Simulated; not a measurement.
# ZnS (F-43m): Sc_Zn, q = −1, part 2 of 2

One charge state (−1) of a substitutional impurity in ZnS (F-43m), run in a cell of 54 host atoms with 1 Zn taken out and 1 Sc put in.

Plane-wave PAW DFT, r2SCAN and PBEsol; relaxation and single points of a defect supercell at fixed charge in a uniform background.

So far: The structure; Relaxing the atoms, r2SCAN.

## Step 3: Levels and charges at this geometry

Level of this step: plane-wave PAW DFT, r2SCAN; single point of a charged defect supercell on the structure relaxed with r2SCAN; PAW set soft_1.

The relaxed structure is kept and the sampling changed to a 2×2×2 shifted mesh. This run also reports how far each state near the gap is spread, and the spin density at the nuclei.

The sampling is now a 2×2×2 shifted mesh.

qm1_M2.point/input.yaml reads:

```yaml
crystal:
  checkpoint: "../qm1_M2.relax.run"
  host: checkpoint
total_charge: -1
basis:
  ecutwfc: 500
  xc_grid: 2
hamiltonian:
  xc: r2scan
  pseudopotentials: { kind: paw, paw: { folder: soft_1 } }
kpoints:
  mp_grid: { grid: [2, 2, 2], shift: [0.5, 0.5, 0.5] }
magnetization:
  spin_polarized: true
  initial_magnetization: 2
  spin_locking: { lock_magnetization: hard }
scf:
  occupations: { method: fermi_dirac, width: 0.01 }
  max_iter: 80
output:
  forces: true
  eigenvalues: true
  charged_corrections:
    epsilon: 6.09
    static_epsilon: 9.21
    defect_position: [0.666667, 0.333333, 0.666667]
  eigenstates: { localisation: true }
  populations: true
  efg: {}
  band_densities: [{ bands: [v1, v1] }, { bands: [c1, c1] }]
  write_density: true
  write_potential: true
  volumetric_format: npy
  elf: true
checkpoint:
  read: "../qm1_M2.relax.run"
  write: "../qm1_M2.point.run"
  compress: false
  write_wavefunctions: false
  write_every: 100000
```

Command:

```console
> dft run input.yaml --threads 4 --pin off --max-ram 15073MiB --backend cpu --events-out ev --progress --plain --runs-dir out
```

Numbers of over 12 decimals in the logs are rounded to 6 here.

Output:

```text
[...]
crystal.checkpoint: the structure is that of <dir>, a `relax` run, at its step 5: its result, under r2scan at a charge of -1 e; 54 atoms read, 1 with a starting moment; crystal.structure_sha256 for this input is
[...]
Crystal: 54 atoms, lattice volume = 1057.178 Å³
Basis set: ecut = 500 eV, 26813 PW (Γ), exchange–correlation on 180×180×180 points (8 copies of the dense FFT grid, shifted against one another)
Bands: 298, of which v1, the nominal top of the filled ones, is band 243 counted from 1 (242 counted from 0)
Symmetry: 1 space group operations
[...]
k-points: 4 of 8 (time reversal used)
[...]
Stability of the state it starts from, as read at its close in the collinear treatment: not read, because the mixer in use, unlike msr1, does not test its closes by its own steps (another_mixer); its run was given moments
Starting moments: Σ|m| = 2 μB on 1 of 54 sites; this step starts from the density that it was given
[...]
SCF iter   1: F=—  HF=-113109.364366 eV  |F-HF|=—  |Δ(HF+E_count)|=         —  Δρ=5.13e-3 (↑5.13e-3 ↓1.01e-3)  dr2=9.66e-1  dr2_τ=7.05e-3  dr2_m=6.19e-2  M=2.000 μB ∫|m|=2.104 μB  β_m=1.20  ethr=1.98e-4  ⟨swp⟩=12.8  Hψ=19844  notcnv=0  defer=15
[...]
spin=Collinear: Kerker preconditioning applied to the charge; magnetization (m = ρ↑ − ρ↓) channel mixes plain (no charge-response kernel on spin).
SCF iter   2: F=—  HF=-113109.338635 eV  |F-HF|=—  |Δ(HF+E_count)|=   2.57e-2  Δρ=3.66e-3 (↑3.66e-3 ↓2.29e-3)  dr2=1.08e0  dr2_τ=1.17e-3  dr2_m=9.09e-3  M=2.000 μB ∫|m|=2.099 μB  β_m=1.20  ethr=1.98e-4  ⟨swp⟩=5.5  Hψ=5284  notcnv=0  defer=47  κ⁻¹=1.0e0(r=1)
[...]
SCF iter  38: F=-113109.272251 eV  HF=-113109.272251 eV  |F-HF|=3.35e-9  |Δ(HF+E_count)|=   4.98e-9  Δρ=7.96e-7 (↑7.96e-7 ↓4.94e-7)  dr2=1.20e-8  dr2_τ=1.21e-10  dr2_m=5.78e-10  M=2.000 μB ∫|m|=2.070 μB  ethr=3.82e-12  ⟨swp⟩=9.0  Hψ=14981  notcnv=0
SCF 1 converged in 38 iterations: F = -113109.272251 eV  dr2 = 1.20e-8
[...]
at 2 of the mixer's solves, the last at iteration 17, it left a direction of its history that read negative out of its fit and stepped the other way along it
this state was not tested for a lower state beside it, because the mixer in use, unlike msr1, does not test its closes by its own steps (another_mixer; see scf.mixing.algorithm and scf.lower_state_search)
SCF converged after 38 iterations
Magnetization: 2.0000 μB (244.0000 up, 242.0000 down)
Absolute magnetization: 2.0777 μB (∫|ρ↑−ρ↓|, with the PAW one-centre terms)
[...]
Per-site moments (μB) at R_I (Å): [(0.00382987, 0.959625), (0.00794986, 0.953221), (0.00413494, 0.959730), [... 51 left out ...]
Free energy (F): -113109.272251 eV
[...]
Internal energy: -113109.269247 eV  (E = F + TS)
E sigma→0 (E₀):  -113109.270749 eV
Entropy (-TS):   -0.003004 eV (-0.056 meV/atom)
Fermi energy:    9.100571 (↑ 9.387278, ↓ 7.190779) eV
[...]
--- Forces (eV/Å), atoms counted from 1 ---
  atom   1  Zn     0.02036068     0.00647184     0.02877623
  atom   2  S     -0.05615568     0.03199918    -0.02037252
  [... 2 atoms left out ...]
  atom   5  Zn     0.09756103    -0.04857206     0.09912968
  [... 16 atoms left out ...]
  atom  22  S     -0.07107743    -0.06745717    -0.05322154
  [... 1 atom left out ...]
  atom  24  S      0.12556701     0.12912721    -0.02272459
  atom  25  Zn    -0.00610414     0.03163182     0.07361507
  [... 2 atoms left out ...]
  atom  28  S      0.03222469    -0.10467477     0.08470202
  [... 6 atoms left out ...]
  atom  35  Zn    -0.04343904     0.08834694     0.09072250
  [... 1 atom left out ...]
  atom  37  Zn     0.02318810    -0.00470553     0.07988386
  [... 2 atoms left out ...]
  atom  40  S     -0.12109442     0.02852330     0.07257102
  [... 2 atoms left out ...]
  atom  43  Zn    -0.04649403    -0.03951268    -0.02052652
  [... 3 atoms left out ...]
  atom  47  Sc     0.02804353     0.00151717    -0.06989742
  [... 7 atoms left out ...]
  max |Σ_I F_I| component: 3.02e-3 eV/Å
--- PAW observables at the nuclei: V_zz in 10²¹ V/m², potentials from the cell's mean, atoms counted from 1 ---
  [... 8 lines on atoms farther from the defect left out ...]
  atom   5  Zn V_zz =    -0.748142   η = 0.4277   by run symmetry: allowed
            electrostatic potential = -3942.479704 V   contact ρ = 169878.814261 e/Å³   contact ρ_s (e/Å³): all electrons +0.551780, valence +0.550713
  [... 32 lines on atoms farther from the defect left out ...]
  atom  22  S  V_zz =    -7.254641   η = 0.0549   by run symmetry: allowed
[...]
atom  24  S  V_zz =    -6.639597   η = 0.0288   by run symmetry: allowed
[...]
atom  25  Zn V_zz =    +0.693733   η = 0.5962   by run symmetry: allowed
[...]
atom  28  S  V_zz =    -6.988008   η = 0.0063   by run symmetry: allowed
[...]
atom  35  Zn V_zz =    -0.650639   η = 0.3019   by run symmetry: allowed
[...]
atom  37  Zn V_zz =    +0.787248   η = 0.4039   by run symmetry: allowed
[...]
atom  40  S  V_zz =    -7.237855   η = 0.0119   by run symmetry: allowed
[...]
atom  43  Zn V_zz =    -0.495729   η = 0.6277   by run symmetry: allowed
[...]
atom  47  Sc V_zz =    +3.515002   η = 0.3237   by run symmetry: allowed
[...]
--- Charged-cell corrections in eV (Makov–Payne, q = -1.000 e, ε = 6.090 of the electrons, 9.210 with the ions) ---
[...]
E_corr1          = +0.335193  (monopole, q²α_M/2εL)
  F Makov-Payne    = n/a  (the rows are of the electrons' constant alone; dft place-levels tells what screens the charge)
[...]
--- Band table (eV; the first three rows and the last of 8) ---
[...]
[... further k-points left out ...]
--- Löwdin populations: 54 sites ---
  site symbol       q [e]    m [muB]
     0     Zn     10.6833     0.0077
     1      S      7.1364     0.0066
  [... 2 atoms left out ...]
     4     Zn     10.6762     0.0081
  [... 16 atoms left out ...]
    21      S      7.0072    -0.0096
  [... 1 atom left out ...]
    23      S      7.0027    -0.0093
    24     Zn     10.6846     0.0173
  [... 2 atoms left out ...]
    27      S      7.0040    -0.0092
  [... 6 atoms left out ...]
    34     Zn     10.6765     0.0083
  [... 1 atom left out ...]
    36     Zn     10.6853     0.0180
  [... 2 atoms left out ...]
    39      S      7.0049    -0.0095
  [... 2 atoms left out ...]
    42     Zn     10.6798     0.0092
  [... 3 atoms left out ...]
    46     Sc     10.4503     1.0137
  [... 7 atoms left out ...]
  spilling = 0.011528 (of n_electrons = 486.000000)
--- Band densities, each state counted as filled ---
  window                                       electrons  max residual (eV)  cut levels
  bands: [v1, v1]                    1.000000 + 1.000000             4.2e-4           0
  bands: [c1, c1]                    1.000000 + 1.000000             2.2e-4           0
```

It took 15 min on 4 threads of Arm Neoverse V2, shared host; peak memory 8.2 GiB.

Under r2SCAN at a 2×2×2 shifted mesh the largest force component on this structure is 0.13 eV/Å, so it isn't at rest in these settings.

States next to the filling edge at the first k-point, on the run's own zero (eigenstates.tsv). The participation number counts the atoms that a state is spread over, of 54; bands count from 0.

```csv
spin,band,energy (eV),occupation,participation,largest share on,share
down,236,4.969,1.00,35.1,S40,0.05
down,237,5.096,1.00,40.2,S22,0.06
down,238,5.161,1.00,41.3,S20,0.04
down,239,5.173,1.00,39.4,S4,0.04
down,240,5.548,1.00,41.8,S4,0.03
down,241,5.548,1.00,41.7,S4,0.03
down,242,8.826,0.00,51.5,Zn3,0.03
down,243,9.512,0.00,46.1,Sc47,0.03
down,244,9.709,0.00,40.0,Zn21,0.05
down,245,9.762,0.00,21.3,Sc47,0.18
down,246,9.781,0.00,30.4,Sc47,0.13
up,238,5.148,1.00,41.4,S20,0.04
up,239,5.153,1.00,40.2,S4,0.04
up,240,5.532,1.00,41.5,S34,0.03
up,241,5.538,1.00,41.7,S4,0.03
up,242,8.778,1.00,52.0,Zn3,0.03
up,243,9.016,1.00,2.7,Sc47,0.60
up,244,9.399,0.23,3.8,Sc47,0.50
up,245,9.441,0.01,34.4,Sc47,0.11
up,246,9.633,0.00,34.2,Sc47,0.11
up,247,9.669,0.00,16.1,Sc47,0.22
up,248,9.698,0.00,45.0,Sc47,0.06
```

Löwdin populations of the atoms near the centre, and their excess over far atoms of the same element, which can also hold differences between inequivalent host sites (the log counts sites from 0):

```csv
atom,distance from the centre (Å),electrons,excess
Sc47,0.06,10.450,-
S24,2.42,7.003,-0.136
S28,2.48,7.004,-0.135
S22,2.50,7.007,-0.131
S40,2.51,7.005,-0.134
Zn43,3.82,10.680,-0.003
Zn25,3.83,10.685,0.001
Zn37,3.83,10.685,0.002
```

The largest moments in the atoms' spheres: Sc47 0.60, Zn37 0.01, Zn11 0.01, Zn25 0.01, Zn53 0.01, Zn51 0.01 μB.

Contact couplings A = (2/3) μ0 ge μB gN μN ρs / (2S h), for each element's most abundant magnetic isotope:

```csv
atom,isotope,distance from the centre (Å),contact spin density (e/Å³),A (MHz)
Sc47,45Sc,0.06,-0.360,-29.0
Zn11,67Zn,3.87,1.38,28.6
Zn53,67Zn,3.86,1.36,28.1
Zn37,67Zn,3.83,1.35,28.1
Zn29,67Zn,3.85,1.32,27.5
Zn25,67Zn,3.83,1.31,27.3
Zn51,67Zn,3.85,1.24,25.7
Zn41,67Zn,3.85,1.23,25.5
Zn9,67Zn,3.86,1.12,23.2
S4,33S,5.86,0.647,16.5
```

Spin density in the ac plane at fractional y = 0.333, through the centre, with atoms of Zn and Sc within 0.45 Å of it.

Ten even steps from '0' (0.00 e/Å³) to '9' (0.38 e/Å³), each cell a mean:
```
00000000000000000000000000000000
00000000000000000000000000000000
00000000000000000000000000000000
00000000000000000000000000000000
00000000000000000000000000000000
00000000000000000001000000000000
00000000000000000001410000000000
00000000000000000001596310000000
00000000000000000001487200000000
00000000000000000000002310000000
00000000000000000000000110000000
00000000000000000000000000000000
00000000000000000000000000000000
00000000000000000000000000000000
00000000000000000000000000000000
00000000000000000000000000000000
00000000000000000000000000000000
00000000000000000000000000000000
00000000000000000000000000000000
00000000000000000000000000000000
00000000000000000000000000000000
00000000000000000000000000000000
00000000000000000000000000000000
00000000000000000000000000000000
```
Columns run along a (11.4 Å), rows up along c (11.4 Å). Atoms in or near the plane, at fractional coordinates: Zn at (0.00, 0.00), Zn at (0.00, 0.33), Zn at (0.00, 0.67), Zn at (0.33, 0.00), Zn at (0.33, 0.33), Zn at (0.33, 0.67), Zn at (0.67, 0.00), Zn at (0.67, 0.33), Sc at (0.67, 0.66).

ELF in the ac plane at fractional y = 0.333, through the centre, with atoms of Zn and Sc within 0.45 Å of it. It is the smooth field of the valence electrons, not physical close to the nuclei.

Ten even steps from '0' (0.00) to '9' (0.84), each cell a mean:
```
00126887310001488862000025888520
11127999852111389997311125999962
31126999995211379999742124899997
52113799997411258999963112689998
52000357776410014666652100257777
21100012222210000012210000012222
01111111100111110026754101111110
00124542100011244227626622543210
00026886310001378743644742787520
11126999852111489995247732899973
42126999995212489999611212799997
63113799997411268999851001589998
63100257876410025777753000246787
22100012222210001222222100012222
11111111100111111111001111111110
00124542100001245321000124553100
00126887310001378852000025888520
11126999852111389997311125999962
31126999995211379999842114899997
52113799997411148999963112689998
52000357776410014678763100246777
21000012222210001222222100012222
11111111100111111111001111111100
00124542100011355421000123543100
```
Columns run along a (11.4 Å), rows up along c (11.4 Å). Atoms in or near the plane, at fractional coordinates: Zn at (0.00, 0.00), Zn at (0.00, 0.33), Zn at (0.00, 0.67), Zn at (0.33, 0.00), Zn at (0.33, 0.33), Zn at (0.33, 0.67), Zn at (0.67, 0.00), Zn at (0.67, 0.33), Sc at (0.67, 0.66).

Valence density in the ac plane at fractional y = 0.333, through the centre, with atoms of Zn and Sc within 0.45 Å of it. It is the smooth field of the valence electrons, not physical close to the nuclei.

Values in e/Å³, 13 rows by 16 columns, each cell a mean:
```
 7  1  0  1  1  7  2  0  0  0  5  5  0  0  0  2
 0  0  0  1  1  0  0  0  1  1  0  0  0  0  1  0
 0  0  0  0  0  0  0  0  0  0  0  0  0  0  0  0
 3  0  0  0  2  5  0  0  0  1  3  1  0  0  0  3
15  1  0  0  2 16  2  0  0  1  5  5  0  0  0  4
 0  0  0  1  1  0  0  0  1  1  0  1  0  0  1  0
 0  0  0  0  1  0  0  0  0  0  0  0  0  0  0  0
 0  0  0  0  1  1  0  0  0  0  1  0  0  0  0  1
15  1  0  0  2 18  2  0  0  1 15  6  0  0  0  6
 2  1  0  1  1  2  1  0  1  1  1  2  0  1  1  1
 0  0  0  1  1  0  0  0  0  1  0  0  0  0  1  0
 0  0  0  0  0  0  0  0  0  0  0  0  0  0  0  0
 9  0  0  0  3 14  1  0  0  1 13  4  0  0  0  8
```
Columns run along a (11.4 Å), rows up along c (11.4 Å). Atoms in or near the plane, at fractional coordinates: Zn at (0.00, 0.00), Zn at (0.00, 0.33), Zn at (0.00, 0.67), Zn at (0.33, 0.00), Zn at (0.33, 0.33), Zn at (0.33, 0.67), Zn at (0.67, 0.00), Zn at (0.67, 0.33), Sc at (0.67, 0.66).

## Step 4: Single point, PBEsol

PBEsol on the same structure is run to see how far the result rests on the functional, though not on the errors that semilocal functionals share.

qm1_M2.pbesol/input.yaml reads:

```yaml
crystal:
  checkpoint: "../qm1_M2.relax.run"
  host: checkpoint
total_charge: -1
basis:
  ecutwfc: 420
  xc_grid: 2
hamiltonian:
  xc: pbesol
  pseudopotentials: { kind: paw, paw: { folder: soft_1 }, xc_functional: pbe }
kpoints:
  mp_grid: { grid: [2, 2, 2], shift: [0.5, 0.5, 0.5] }
magnetization:
  spin_polarized: true
  initial_magnetization: 2
  spin_locking: { lock_magnetization: hard }
scf:
  occupations: { method: fermi_dirac, width: 0.01 }
  max_iter: 80
output:
  forces: true
  eigenvalues: true
  charged_corrections:
    epsilon: 6.09
    static_epsilon: 9.21
    defect_position: [0.666667, 0.333333, 0.666667]
checkpoint:
  write: "../qm1_M2.pbesol.run"
  compress: false
  write_wavefunctions: false
  write_every: 100000
```

Output:

```text
[...]
Warning: where an SCF of this run starts from atoms to list the orders of its open shells, Sc (site 46, from 0) starts with 1.00 μB on its 3d shell, in the place of the 2.00 μB that the deck gives it: its open shells can hold no more by Hund's first rule. [...]
[...]
Crystal: 54 atoms, lattice volume = 1057.178 Å³
Basis set: ecut = 420 eV, 20539 PW (Γ), exchange–correlation on 160×160×160 points (8 copies of the dense FFT grid, shifted against one another)
Bands: 298, of which v1, the nominal top of the filled ones, is band 243 counted from 1 (242 counted from 0)
Symmetry: 1 space group operations
[...]
k-points: 4 of 8 (time reversal used)
[...]
Starting moments: Σ|m| = 2 μB on 1 of 54 sites
[...]
[... 2 atoms left out ...]
  atom   5  Zn     0.08260332    -0.00142125     0.11371485
  [... 16 atoms left out ...]
  atom  22  S     -0.00998600     0.01523244     0.09781884
  [... 1 atom left out ...]
  atom  24  S      0.03010436     0.02881819     0.16292261
  atom  25  Zn    -0.00232759     0.02289550     0.05595155
  [... 2 atoms left out ...]
  atom  28  S     -0.03751210     0.04624284    -0.04542590
  [... 6 atoms left out ...]
  atom  35  Zn     0.00045608     0.07081023     0.10276805
  [... 1 atom left out ...]
  atom  37  Zn     0.00768245    -0.00289055     0.06584898
  [... 2 atoms left out ...]
  atom  40  S      0.01525831    -0.04886975    -0.05225986
  [... 2 atoms left out ...]
  atom  43  Zn    -0.03966850    -0.03228881    -0.03180810
  [... 3 atoms left out ...]
  atom  47  Sc    -0.02949757    -0.08327383    -0.12600202
  [... 7 atoms left out ...]
  max |Σ_I F_I| component: 1.39e-5 eV/Å
[...]
E_corr1          = +0.335193  (monopole, q²α_M/2εL)
[...]
--- Band table (eV; the first three rows and the last of 8) ---
[...]
[... further k-points left out ...]
[key lines of the parts left out:]
SCF converged after 15 iterations
Magnetization: 2.0000 μB (244.0000 up, 242.0000 down)
Free energy (F): -111342.826415 eV
Fermi energy:    8.678779 (↑ 9.001747, ↓ 7.044726) eV
```

It took 5.3 min on 4 threads; peak memory 6 GiB; 21 min of CPU time.

Under PBEsol at a 2×2×2 shifted mesh the largest force component on this structure is 0.16 eV/Å, so it isn't at rest in these settings.

The largest moments in the atoms' spheres: Sc47 0.51, Zn25 0.01, Zn43 0.01, Zn35 0.01, Zn37 0.01, Zn5 0.01 μB.

From the caveats of place-levels on the r2SCAN run of this state at a 2×2×2 shifted mesh, each cut to its opening words:

- charge −1 (2 μB): it parts from the run at its places by a charge that spreads by about 2.2 Å along one vector (1.6 Å or more is wide), by its potential at epsilon 6.09, taken [...]
- charge −1 (2 μB): a band-filling correction moves a carrier to the host's band edge, which changes its energy by -1.015 eV
- charge −1 (2 μB): its alignment with the host at atomic sites is doubtful: the mean over the far sites moves by +0.0714 eV from their farther parts to their nearer, more than [...]
- charge −1 (2 μB): the host's ions (past the first shell or, of a walk that freed a part, those that it held) aren't shown at rest: they stand up to 0.057 Å off their sites, 1.38 [...]
- charge −1 (2 μB): its moments are held at its close (magnetization.spin_locking), by a field of 0.280 eV a Bohr magneton, and its energy and levels are of the state that this [...]
- charge −1 (2 μB): flagged: stability check not made

## Step 5: Summary of results

```json
{
 "charge": "−1",
 "total moment": "2.00 μB, locked in the input",
 "energy gained in the first finished relaxation of this state as set up": "1.09 eV, from the randomly displaced start",
 "largest displacement from the ideal sites (r2SCAN)": "0.17 Å",
 "neighbours of Sc47 (r2SCAN)": "S 2.47, S 2.47, S 2.48, S 2.48, Zn 3.80, Zn 3.80, Zn 3.82, Zn 3.82, Zn 3.84, Zn 3.86, Zn 3.86 Å",
 "move of Sc47 off its site": "0.06 Å",
 "states at the filling edge": "filled in part"
}
```

**Reading.** At charge −1 the cell relaxes by 1.09 eV from its start (a figure that depends in part on that start) in its first finished relaxation; after the last one (r2SCAN) atoms stand up to 0.17 Å from the ideal sites. place-levels (r2SCAN) holds charge −1 at 2 μB (lowest) and 0 μB (0.08 eV over the lowest), and puts (0/−1) at 2.70 eV (with band filling) above the valence top, with a gap of 2.70 eV. The energy fell by 1.093 eV from the randomly displaced start; against the sites as typed, S22 ends farthest off, by 0.17 Å, once the mean shift is taken out. Under r2SCAN at a 2×2×2 shifted mesh the largest force component on this structure is 0.13 eV/Å, so it isn't at rest in these settings. Against a neutral run at the same places, place-levels reads the difference in charge as wide (2.20 Å where it is widest against the cell, wide from 1.62 Å); the carrier so read can be that of either run. Under r2SCAN at a 2×2×2 shifted mesh, some levels at the filling edge are filled in part, under a smearing of 0.01 eV. Under r2SCAN at a 2×2×2 shifted mesh, the place-levels run that reads this state adds a band-filling term of -1.01 eV, which it does where it finds carriers beyond a band edge of the host. Keep in mind: r2SCAN makes the gap too small and tends to spread out bound carriers; force components of up to 0.13 eV/Å remain in a run at the final settings.

[Logs are printed without paths, hosts, clocks, repeated set-up lines and the standing remarks that a program may print on its own settings, such as how far it seeks lower states.]

[Hosts, paths, dates, database ids (printed as entryN), source tags and the programs' standing remarks are cut or masked in the printed files.]

[A defect's name tells the site on which it was built; relaxed atoms can leave that site.]

[For some hosts the program warned that the k-mesh of the response run may be too coarse for force constants and the static dielectric constant; such warnings are not shown here.]
